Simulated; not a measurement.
# Charge state 0 of O_i (4-fold void) in SnO2 (P4_2/mnm)

Aim: the structure, spin and electronic states of O_i (4-fold void) in SnO2 (P4_2/mnm) with charge 0. The model is a cell of 72 host atoms with 1 O put in.

Main program and level: unnamed code; plane-wave PAW DFT, PBEsol; relaxation and single points of a defect supercell.

## (1) The structure

The cell holds 73 atoms: 24 Sn and 49 O. Its edges and angles: a = 9.537 Å, b = 9.538 Å, c = 9.634 Å, α = 90.0°, β = 90.0°, γ = 90.0°. It derives from SnO2 (space group P4_2/mnm). Nearest the centre at fractional (0.250, 0.000, 0.727): O73 at 0.00 Å, O15 at 1.82 Å, O36 at 1.82 Å, O35 at 2.01 Å, O16 at 2.01 Å, Sn14 at 2.45 Å, Sn50 at 2.45 Å, Sn31 at 2.60 Å.

As a file:

```xyz
73
Lattice="9.5366 0.0000 0.0000 0.0000 9.5379 0.0000 0.0000 0.0000 9.6341" Properties=species:S:1:pos:R:3 pbc="T T T"
Sn    2.3841    2.3845    1.6057
Sn    0.0000    0.0000    0.0000
O     1.4603    1.4609    0.0000
O     3.8444    0.9235    1.6057
O     0.9239    3.8454    1.6057
O     3.3080    3.3080    0.0000
Sn    2.3841    2.3845    4.8171
Sn    0.0000    0.0000    3.2114
O     1.4603    1.4609    3.2114
O     3.8444    0.9235    4.8171
O     0.9239    3.8454    4.8171
O     3.3080    3.3080    3.2114
Sn    2.3841    2.3845    8.0284
Sn    0.0000    0.0000    6.4228
O     1.4603    1.4609    6.4228
O     3.8444    0.9235    8.0284
O     0.9239    3.8454    8.0284
O     3.3080    3.3080    6.4228
Sn    2.3841    7.1534    1.6057
Sn    0.0000    4.7689    0.0000
O     1.4603    6.2299    0.0000
O     3.8444    5.6925    1.6057
O     0.9239    8.6143    1.6057
O     3.3080    8.0770    0.0000
Sn    2.3841    7.1534    4.8171
Sn    0.0000    4.7689    3.2114
O     1.4603    6.2299    3.2114
O     3.8444    5.6925    4.8171
O     0.9239    8.6143    4.8171
O     3.3080    8.0770    3.2114
Sn    2.3841    7.1534    8.0284
Sn    0.0000    4.7689    6.4228
O     1.4603    6.2299    6.4228
O     3.8444    5.6925    8.0284
O     0.9239    8.6143    8.0284
O     3.3080    8.0770    6.4228
Sn    7.1524    2.3845    1.6057
Sn    4.7683    0.0000    0.0000
O     6.2286    1.4609    0.0000
O     8.6127    0.9235    1.6057
O     5.6921    3.8454    1.6057
O     8.0763    3.3080    0.0000
Sn    7.1524    2.3845    4.8171
Sn    4.7683    0.0000    3.2114
O     6.2286    1.4609    3.2114
O     8.6127    0.9235    4.8171
O     5.6921    3.8454    4.8171
O     8.0763    3.3080    3.2114
Sn    7.1524    2.3845    8.0284
Sn    4.7683    0.0000    6.4228
O     6.2286    1.4609    6.4228
O     8.6127    0.9235    8.0284
O     5.6921    3.8454    8.0284
O     8.0763    3.3080    6.4228
Sn    7.1524    7.1534    1.6057
Sn    4.7683    4.7689    0.0000
O     6.2286    6.2299    0.0000
O     8.6127    5.6925    1.6057
O     5.6921    8.6143    1.6057
O     8.0763    8.0770    0.0000
Sn    7.1524    7.1534    4.8171
Sn    4.7683    4.7689    3.2114
O     6.2286    6.2299    3.2114
O     8.6127    5.6925    4.8171
O     5.6921    8.6143    4.8171
O     8.0763    8.0770    3.2114
Sn    7.1524    7.1534    8.0284
Sn    4.7683    4.7689    6.4228
O     6.2286    6.2299    6.4228
O     8.6127    5.6925    8.0284
O     5.6921    8.6143    8.0284
O     8.0763    8.0770    6.4228
O     2.3841    0.0000    7.0045
```

Screening for the image-charge correction: ε∞ = (4.60, 4.60, 4.91), ε0 = (13.48, 13.48, 10.41), from a response run on this crystal (DFPT, PBEsol) at that run's own cell.

The cell's shortest repeat is 9.5 Å.

## (2) Geometry, PBEsol

Random displacements of about 0.05 Å break the site symmetry at the start, so that the relaxation can reach a distorted minimum if there is one. Forces are taken at one point at (¼, ¼, ¼).

q0.relax/input.yaml

```yaml
crystal:
  lattice:
    - [4.76829321, 0.0, 0.0]
    - [0.0, 4.76893569, 0.0]
    - [0.0, 0.0, 3.21137958]
  atoms:
    - { symbol: Sn, position: [0.5, 0.5, 0.5] }
    - { symbol: Sn, position: [0.0, 0.0, 0.0] }
    - { symbol: O, position: [0.3062512, 0.30634092, 0.0] }
    - { symbol: O, position: [0.8062512, 0.19365908, 0.5] }
    - { symbol: O, position: [0.1937488, 0.80634092, 0.5] }
    - { symbol: O, position: [0.6937488, 0.69365908, 0.0] }
  supercell: [2, 2, 3]
  defects: [{ interstitial: { symbol: O, position: [0.25, 0.0, 0.727055] } }]
basis:
  ecutwfc: 420
  xc_grid: 2
hamiltonian:
  xc: pbesol
  pseudopotentials: { kind: paw, paw: { folder: soft_1 }, xc_functional: pbe }
kpoints:
  mp_grid: { grid: [1, 1, 1], shift: [0.25, 0.25, 0.25] }
scf:
  occupations: { method: fixed }
  max_iter: 60
output:
  forces: true
  charged_corrections: { epsilon: [4.6, 4.6, 4.91], static_epsilon: [13.48, 13.48, 10.41] }
relax:
  f_tol: 0.02
  max_steps: 80
  random_displacement: { amplitude: 0.05, seed: 640 }
checkpoint:
  write: "../q0.relax.run"
  compress: false
  write_wavefunctions: true
  write_every: 100000
```

On the command line:

```
> dft run input.yaml --threads 4 --pin off --max-ram 15073MiB --backend cpu --events-out ev --progress --plain --runs-dir out
```

Numbers of over 12 decimals in the logs are rounded to 6 here.

Log:

```text
[... repeated set-up lines and file paths are left out, and long positions are rounded to six places ...]
Engine: dft, aarch64-unknown-linux-gnu
Pseudopotentials: kind: paw
Pseudopotential: Sn, paw, valence charge 14, recommended cutoff 420 eV (normal), soft_1/Sn.paw
Pseudopotential: O, paw, valence charge 6, recommended cutoff 420 eV (normal), soft_1/O.paw
Functional definition: PBEsol
  exchange = pbesol_x
  correlation = pbesol_c
Crystal: 73 atoms, lattice volume = 876.309 Å³
Basis set: ecut = 420 eV, 17113 PW (Γ), exchange–correlation on 128×128×144 points (8 copies of the dense FFT grid, shifted against one another)
Bands: 388, of which v1, the nominal top of the filled ones, is band 315 counted from 1 (314 counted from 0)
Symmetry: 1 space group operations
k-points: 1
Non-local potential: Sn, projectors of the file, l = 0: 2, l = 1: 2, l = 2: 2, l = 3: 1
Non-local potential: O, projectors of the file, l = 0: 2, l = 1: 2, l = 2: 1
PAW form: soft (Blöchl's): semilocal exchange-correlation on the pseudo side does not see the compensation charge
PAW frozen core: Sn, regenerated for the run's functional, and the local potential with it (the file was generated under x = pbe(κ = 0.804, μ = 0.219515), c = pbe(β = 0.066725))
PAW frozen core: O, regenerated for the run's functional, and the local potential with it (the file was generated under x = pbe(κ = 0.804, μ = 0.219515), c = pbe(β = 0.066725))
PAW one-centre angular grid: Sn, 590 points (default); XC on 64 Gauss nodes
PAW one-centre angular grid: O, 110 points (default); XC on 64 Gauss nodes
Initial density: superposition of atomic densities (chi_scale 0.1, normalization cell, long waves kept (reshape's long-wave potential 0.26 eV rms))
Initial wavefunctions: pseudopotential atomic-orbital guess
Functional: x = pbesol(κ = 0.804, μ = 0.123457), c = pbesol(β = 0.046)
SCF iter   1: F=—  HF=-170281.128660 eV  |F-HF|=—  |Δ(HF+E_count)|=         —  Δρ=8.64e-2  dr2=8.42e1  ethr=3.10e-3  ⟨swp⟩=4.0  Hψ=1253  notcnv=0  defer=71
preconditioner: auto → Resta (q_TF=auto, 2.582 Å⁻¹)  ε∞=3.5  [insulator: Δε(μ)=0.214 eV  Ē_g=19.760 eV  n_scr=250 (ndim 8)  ℏωp=31.5 eV  f_vac=0.000  ε∞_Penn≈3.5]
SCF iter   2: F=—  HF=-170280.023143 eV  |F-HF|=—  |Δ(HF+E_count)|=    1.11e0  Δρ=8.80e-2  dr2=8.07e1  ethr=3.10e-3  ⟨swp⟩=3.0  Hψ=888  notcnv=0  defer=71
SCF iter   3: F=—  HF=-170270.844443 eV  |F-HF|=—  |Δ(HF+E_count)|=    9.18e0  Δρ=3.63e-2  dr2=7.09e0  ethr=3.10e-3  ⟨swp⟩=4.0  Hψ=625  notcnv=0  defer=69
SCF iter   4: F=—  HF=-170270.688010 eV  |F-HF|=—  |Δ(HF+E_count)|=   1.56e-1  Δρ=4.12e-2  dr2=1.97e1  ethr=1.13e-3  ⟨swp⟩=3.0  Hψ=621  notcnv=0  defer=69  recentre
SCF iter   5: F=—  HF=-170269.986330 eV  |F-HF|=—  |Δ(HF+E_count)|=   7.02e-1  Δρ=2.01e-2  dr2=3.06e0  ethr=1.13e-3  ⟨swp⟩=3.0  Hψ=618  notcnv=0  defer=71
SCF iter   6: F=—  HF=-170269.593176 eV  |F-HF|=—  |Δ(HF+E_count)|=   3.93e-1  Δρ=7.33e-3  dr2=6.30e-1  ethr=4.86e-4  ⟨swp⟩=2.0  Hψ=569  notcnv=0  defer=71
SCF iter   7: F=—  HF=-170269.528707 eV  |F-HF|=—  |Δ(HF+E_count)|=   6.45e-2  Δρ=2.61e-3  dr2=4.85e-2  ethr=9.99e-5  ⟨swp⟩=2.0  Hψ=469  notcnv=0  defer=71
SCF iter   8: F=—  HF=-170269.530682 eV  |F-HF|=—  |Δ(HF+E_count)|=   1.98e-3  Δρ=2.14e-3  dr2=3.47e-2  ethr=7.70e-6  ⟨swp⟩=3.0  Hψ=618  notcnv=0  defer=71
SCF iter   9: F=—  HF=-170269.528168 eV  |F-HF|=—  |Δ(HF+E_count)|=   2.51e-3  Δρ=6.96e-4  dr2=2.64e-3  ethr=5.51e-6  ⟨swp⟩=2.0  Hψ=517  notcnv=0  defer=71
SCF iter  10: F=—  HF=-170269.529763 eV  |F-HF|=—  |Δ(HF+E_count)|=   1.59e-3  Δρ=2.44e-4  dr2=4.96e-4  ethr=4.19e-7  ⟨swp⟩=2.0  Hψ=517  notcnv=0  defer=68
SCF iter  11: F=—  HF=-170269.529799 eV  |F-HF|=—  |Δ(HF+E_count)|=   3.55e-5  Δρ=9.09e-5  dr2=8.00e-5  ethr=7.88e-8  ⟨swp⟩=2.0  Hψ=463  notcnv=0  defer=68
SCF iter  12: F=—  HF=-170269.529811 eV  |F-HF|=—  |Δ(HF+E_count)|=   1.24e-5  Δρ=7.44e-5  dr2=6.77e-5  ethr=1.27e-8  ⟨swp⟩=2.0  Hψ=467  notcnv=0  defer=68
SCF iter  13: F=—  HF=-170269.529810 eV  |F-HF|=—  |Δ(HF+E_count)|=   6.32e-7  Δρ=3.75e-5  dr2=1.41e-5  ethr=1.07e-8  ⟨swp⟩=2.0  Hψ=467  notcnv=0  defer=68
SCF iter  14: F=-170269.529808 eV  HF=-170269.529810 eV  |F-HF|=1.82e-6  |Δ(HF+E_count)|=   1.48e-7  Δρ=1.89e-5  dr2=3.15e-6  ethr=1.59e-9  ⟨swp⟩=3.0  Hψ=854  notcnv=0
SCF 1 converged in 14 iterations: F = -170269.529808 eV  dr2 = 3.15e-6
  greatest PAW one-centre occupation: 0.997 electrons in one spin orbital (limit 2), on the Sn atom at site 48 (counted from 0), in its partial waves of l = 2
relax step   1: F+E_penalty+E_count = -170269.52980838 eV  Δ(F+E_penalty+E_count) = +0.000e0 eV  max|allowed force component| = 5.526e0 eV/Å  Δτ_max = 0.0000 Å  (14 SCF iters, dr2 threshold 1.00e-5 eV, accepted)
[... the SCF cycles and remarks between the steps are left out from here to the last step ...]
relax step   2: F+E_penalty+E_count = -170272.57047883 eV  Δ(F+E_penalty+E_count) = -3.041e0 eV  max|allowed force component| = 3.138e0 eV/Å  Δτ_max = 0.1949 Å  (7 SCF iters, dr2 threshold 1.00e-4 eV, accepted)
relax step   3: F+E_penalty+E_count = -170273.66892905 eV  Δ(F+E_penalty+E_count) = -1.098e0 eV  max|allowed force component| = 7.032e-1 eV/Å  Δτ_max = 0.1966 Å  (7 SCF iters, dr2 threshold 1.00e-4 eV, accepted)
relax step   4: F+E_penalty+E_count = -170273.98966134 eV  Δ(F+E_penalty+E_count) = -3.207e-1 eV  max|allowed force component| = 5.758e-1 eV/Å  Δτ_max = 0.2000 Å  (8 SCF iters, dr2 threshold 3.09e-5 eV, accepted)
relax step   5: F+E_penalty+E_count = -170274.03338442 eV  Δ(F+E_penalty+E_count) = -4.372e-2 eV  max|allowed force component| = 3.470e-1 eV/Å  Δτ_max = 0.0321 Å  (6 SCF iters, dr2 threshold 2.07e-5 eV, accepted)
relax step   6: F+E_penalty+E_count = -170274.09921969 eV  Δ(F+E_penalty+E_count) = -6.584e-2 eV  max|allowed force component| = 1.028e0 eV/Å  Δτ_max = 0.2000 Å  (7 SCF iters, dr2 threshold 4.37e-5 eV, accepted)
relax step   7: F+E_penalty+E_count = -170274.19692258 eV  Δ(F+E_penalty+E_count) = -9.770e-2 eV  max|allowed force component| = 1.372e0 eV/Å  Δτ_max = 0.2000 Å  (6 SCF iters, dr2 threshold 1.00e-4 eV, accepted)
relax step   8: F+E_penalty+E_count = -170274.35749709 eV  Δ(F+E_penalty+E_count) = -1.606e-1 eV  max|allowed force component| = 7.742e-1 eV/Å  Δτ_max = 0.1931 Å  (6 SCF iters, dr2 threshold 1.00e-4 eV, accepted)
relax step   9: F+E_penalty+E_count = -170274.02702445 eV  Δ(F+E_penalty+E_count) = +3.305e-1 eV  max|allowed force component| = 4.583e0 eV/Å  Δτ_max = 0.1891 Å  (6 SCF iters, dr2 threshold 1.00e-4 eV, rejected (line search))
relax step  10: F+E_penalty+E_count = -170274.47872423 eV  Δ(F+E_penalty+E_count) = -1.212e-1 eV  max|allowed force component| = 2.256e-1 eV/Å  Δτ_max = 0.0945 Å  (10 SCF iters, accepted)
relax step  11: F+E_penalty+E_count = -170274.50113897 eV  Δ(F+E_penalty+E_count) = -2.241e-2 eV  max|allowed force component| = 1.366e-1 eV/Å  Δτ_max = 0.1000 Å  (7 SCF iters, dr2 threshold 4.33e-6 eV, accepted)
relax step  12: F+E_penalty+E_count = -170274.52421960 eV  Δ(F+E_penalty+E_count) = -2.308e-2 eV  max|allowed force component| = 2.699e-1 eV/Å  Δτ_max = 0.1500 Å  (8 SCF iters, dr2 threshold 1.59e-6 eV, accepted)
relax step  13: F+E_penalty+E_count = -170274.55617017 eV  Δ(F+E_penalty+E_count) = -3.195e-2 eV  max|allowed force component| = 6.900e-1 eV/Å  Δτ_max = 0.1951 Å  (6 SCF iters, dr2 threshold 2.67e-5 eV, accepted)
relax step  14: F+E_penalty+E_count = -170274.73302445 eV  Δ(F+E_penalty+E_count) = -1.769e-1 eV  max|allowed force component| = 4.225e-1 eV/Å  Δτ_max = 0.2000 Å  (6 SCF iters, dr2 threshold 1.00e-4 eV, accepted)
relax step  15: F+E_penalty+E_count = -170274.61567120 eV  Δ(F+E_penalty+E_count) = +1.174e-1 eV  max|allowed force component| = 1.845e0 eV/Å  Δτ_max = 0.1951 Å  (6 SCF iters, dr2 threshold 6.70e-5 eV, rejected (line search))
relax step  16: F+E_penalty+E_count = -170274.80155471 eV  Δ(F+E_penalty+E_count) = -6.853e-2 eV  max|allowed force component| = 2.189e-1 eV/Å  Δτ_max = 0.0975 Å  (9 SCF iters, accepted)
relax step  17: F+E_penalty+E_count = -170274.83244118 eV  Δ(F+E_penalty+E_count) = -3.089e-2 eV  max|allowed force component| = 9.654e-2 eV/Å  Δτ_max = 0.1000 Å  (6 SCF iters, dr2 threshold 1.29e-5 eV, accepted)
relax step  18: F+E_penalty+E_count = -170274.83469509 eV  Δ(F+E_penalty+E_count) = -2.254e-3 eV  max|allowed force component| = 2.667e-2 eV/Å  Δτ_max = 0.0350 Å  (6 SCF iters, dr2 threshold 1.81e-6 eV, accepted)
SCF iter   1: F=—  HF=-170274.833669 eV  |F-HF|=—  |Δ(HF+E_count)|=         —  Δρ=2.71e-4  dr2=1.85e-4  ethr=3.60e-7  ⟨swp⟩=4.0  Hψ=864  notcnv=0  defer=71
SCF iter   2: F=—  HF=-170274.833634 eV  |F-HF|=—  |Δ(HF+E_count)|=   3.56e-5  Δρ=1.30e-4  dr2=4.45e-5  ethr=2.94e-8  ⟨swp⟩=2.0  Hψ=735  notcnv=0  defer=69
SCF iter   3: F=—  HF=-170274.834765 eV  |F-HF|=—  |Δ(HF+E_count)|=   1.13e-3  Δρ=6.00e-5  dr2=1.20e-5  ethr=7.07e-9  ⟨swp⟩=2.0  Hψ=634  notcnv=0  defer=69
SCF iter   4: F=—  HF=-170274.834764 eV  |F-HF|=—  |Δ(HF+E_count)|=   9.42e-7  Δρ=1.33e-5  dr2=1.08e-6  ethr=1.91e-9  ⟨swp⟩=2.0  Hψ=634  notcnv=0  defer=69
SCF iter   5: F=—  HF=-170274.834764 eV  |F-HF|=—  |Δ(HF+E_count)|=   7.53e-8  Δρ=4.28e-6  dr2=1.38e-7  ethr=1.72e-10  ⟨swp⟩=2.0  Hψ=634  notcnv=0  defer=69
SCF iter   6: F=-170274.834764 eV  HF=-170274.834764 eV  |F-HF|=4.31e-9  |Δ(HF+E_count)|=   1.30e-8  Δρ=1.70e-6  dr2=2.06e-8  ethr=1.59e-11  ⟨swp⟩=4.0  Hψ=1168  notcnv=0
SCF 19 converged in 6 iterations: F = -170274.834764 eV  dr2 = 2.06e-8
relax step  19: F+E_penalty+E_count = -170274.83476408 eV  Δ(F+E_penalty+E_count) = -6.899e-5 eV  max|allowed force component| = 1.163e-2 eV/Å  Δτ_max = 0.0034 Å  (6 SCF iters, accepted)
NSCF: frozen V_eff on 1 k-points
the band table was solved once a step of the walk had ended and its energy, with any forces and stress, was formed, with the checks that follow a solve (1637 applications of the Hamiltonian). They found nothing against the state; [...]
SCF converged after 6 iterations
Free energy (F): -170274.834764 eV
Harris-Foulkes:  -170274.834764 eV  (|F-HF|=4.31e-9)
Internal energy: -170274.834764 eV  (E = F + TS)
E sigma→0 (E₀):  -170274.834764 eV
Fermi energy:    9.205439 eV
--- Per-component energies (eV) ---
  E_band       = -1543.127729
  E_kinetic    = 12356.894478
  E_local      = -38430.104420  (includes V_loc(G=0)·N_el)
  E_nonlocal   = 6126.001133
  E_hartree    = 17399.105265
  E_xc         = -6434.288680
  E_vxc        = -6355.891675  (∫ρ·V_xc dr)
  E_paw        = -110908.098326  (= ΣΔE_a)
  E_vpaw       = -10038.288322  (= ΣTr[D̂ρ^β])
  E_aug_tail   = 0.047391  (compensation charges beyond the density's cutoff)
  E_ewald      = -50392.956861
  E_core_change = 8.565257  (= ΣΔE_core)
  E_smearing   = -0.000000  (= −TS)
  E_closure    = 0.000000  (closes the sum)
  Σ components = -170274.834764   (vs F -170274.834764, Δ=0.00e0)
--- Forces (eV/Å), atoms counted from 1 ---
  atom   1  Sn    -0.00023296    -0.00039628     0.00001834
  atom   2  Sn     0.00160725    -0.00097471    -0.00093054
  [... 10 atoms left out ...]
  atom  13  Sn    -0.00002710     0.00033105    -0.00164219
  atom  14  Sn    -0.00007217     0.00066977    -0.00017297
  atom  15  O      0.00002554    -0.00018122    -0.00040830
  atom  16  O      0.00127950     0.00069364     0.00132913
  [... 12 atoms left out ...]
  atom  29  O     -0.00040249     0.00086467    -0.00063733
  [... 1 atom left out ...]
  atom  31  Sn    -0.00192398    -0.00258025     0.00343597
  [... 3 atoms left out ...]
  atom  35  O     -0.00133879     0.00078438     0.00152211
  atom  36  O      0.01163320    -0.00201118     0.00741580
  [... 13 atoms left out ...]
  atom  50  Sn    -0.00255757    -0.00226768    -0.00076889
  [... 22 atoms left out ...]
  atom  73  O     -0.00214137     0.01034661    -0.00699736
  max |Σ_I F_I| component: 2.51e-5 eV/Å
--- Band table (eV) ---
  k-point 0: bands = ["-12.7067", "-11.7364", "-11.6968", "-11.6809", [... 380 left out ...] "19.9346", "19.9593", "20.0419", "20.0879"]
--- Relaxed structure (19 steps of the walk, 17 accepted, 0 SCFs on fresh bases) ---
  F+E_penalty+E_count = -170274.83476408 eV   max|allowed force component| = 1.163e-2 eV/Å
  atoms:
    - { symbol: Sn, position: [0.247493, 0.249605, 0.167974] }
    - { symbol: Sn, position: [-0.000298, -0.000163, -0.000107] }
    [... 10 atoms left out ...]
    - { symbol: Sn, position: [0.248617, 0.251521, 0.834216] }
    - { symbol: Sn, position: [0.000275, 0.000365, 0.665496] }
    - { symbol: O, position: [0.151042, 0.155880, 0.666030] }
    - { symbol: O, position: [0.401125, 0.096433, 0.832652] }
    [... 12 atoms left out ...]
    - { symbol: O, position: [0.081904, 0.897693, 0.494504] }
    [... 1 atom left out ...]
    - { symbol: Sn, position: [0.242090, 0.741289, 0.843568] }
    [... 3 atoms left out ...]
    - { symbol: O, position: [0.097276, 0.901911, 0.833064] }
    - { symbol: O, position: [0.396649, 0.810613, 0.714145] }
    [... 13 atoms left out ...]
    - { symbol: Sn, position: [0.506093, 0.009366, 0.667950] }
    [... 22 atoms left out ...]
    - { symbol: O, position: [0.308726, -0.100114, 0.621925] }
```

It took 4.9 min on 4 threads of Arm Neoverse V2, shared host; peak memory 2.1 GiB.

Step by step:

| step | energy less that of the first step (eV) | largest force component (eV/Å) |
| --- | --- | --- |
| 1 | 0.0000 | 5.5257 |
| 2 | -3.0407 | 3.1381 |
| 3 | -4.1391 | 0.7032 |
| 4 | -4.4599 | 0.5758 |
| 5 | -4.5036 | 0.3470 |
| 6 | -4.5694 | 1.0276 |
| 7 | -4.6671 | 1.3722 |
| 8 | -4.8277 | 0.7742 |
| 9 | -4.4972 | 4.5827 |
| 10 | -4.9489 | 0.2256 |
| 11 | -4.9713 | 0.1366 |
| 12 | -4.9944 | 0.2699 |
| 13 | -5.0264 | 0.6900 |
| 14 | -5.2032 | 0.4225 |
| 15 | -5.0859 | 1.8454 |
| 16 | -5.2717 | 0.2189 |
| 17 | -5.3026 | 0.0965 |
| 18 | -5.3049 | 0.0267 |
| 19 | -5.3050 | 0.0116 |

Relaxation steps 9, 15 were tried and not accepted.

The atoms that moved most (Å, from the sites as typed, ahead of the random displacement, the mean shift of all atoms taken out):

| atom | dx | dy | dz | length |
| --- | --- | --- | --- | --- |
| O73 | 0.561 | -0.952 | -1.017 | 1.502 |
| O36 | 0.476 | -0.342 | 0.453 | 0.741 |
| O71 | 0.145 | 0.160 | 0.034 | 0.218 |
| O10 | 0.124 | 0.176 | -0.020 | 0.216 |
| O29 | -0.141 | -0.049 | -0.058 | 0.160 |
| O34 | -0.084 | -0.112 | 0.075 | 0.159 |
| Sn31 | -0.074 | -0.080 | 0.094 | 0.144 |
| Sn25 | -0.111 | -0.039 | -0.077 | 0.141 |

The largest force component ends at 0.0116 eV/Å, within the tolerance of 0.02 eV/Å. The energy fell by 5.30 eV, counted from the randomly displaced start.

Neighbours of O73 at the end:

| atom | distance (Å) |
| --- | --- |
| O36 | 1.489 |
| Sn25 | 2.043 |
| Sn50 | 2.198 |
| O29 | 2.487 |
| O10 | 2.583 |
| Sn31 | 2.693 |
| O33 | 2.790 |
| O30 | 2.841 |
| O35 | 2.864 |
| O15 | 2.899 |
| O16 | 2.900 |

Among the atoms that came to bonding distance: O36–O73 1.49 Å (from 1.82).

(Part 1 of 2 ends here.)

[Logs are printed without paths, hosts, clocks, repeated set-up lines and the standing remarks that a program may print on its own settings, such as how far it seeks lower states.]

[Hosts, paths, dates, database ids (printed as entryN), source tags and the programs' standing remarks are cut or masked in the printed files.]

[A defect's name tells the site on which it was built; relaxed atoms can leave that site.]

[For some hosts the program warned that the k-mesh of the response run may be too coarse for force constants and the static dielectric constant; such warnings are not shown here.]
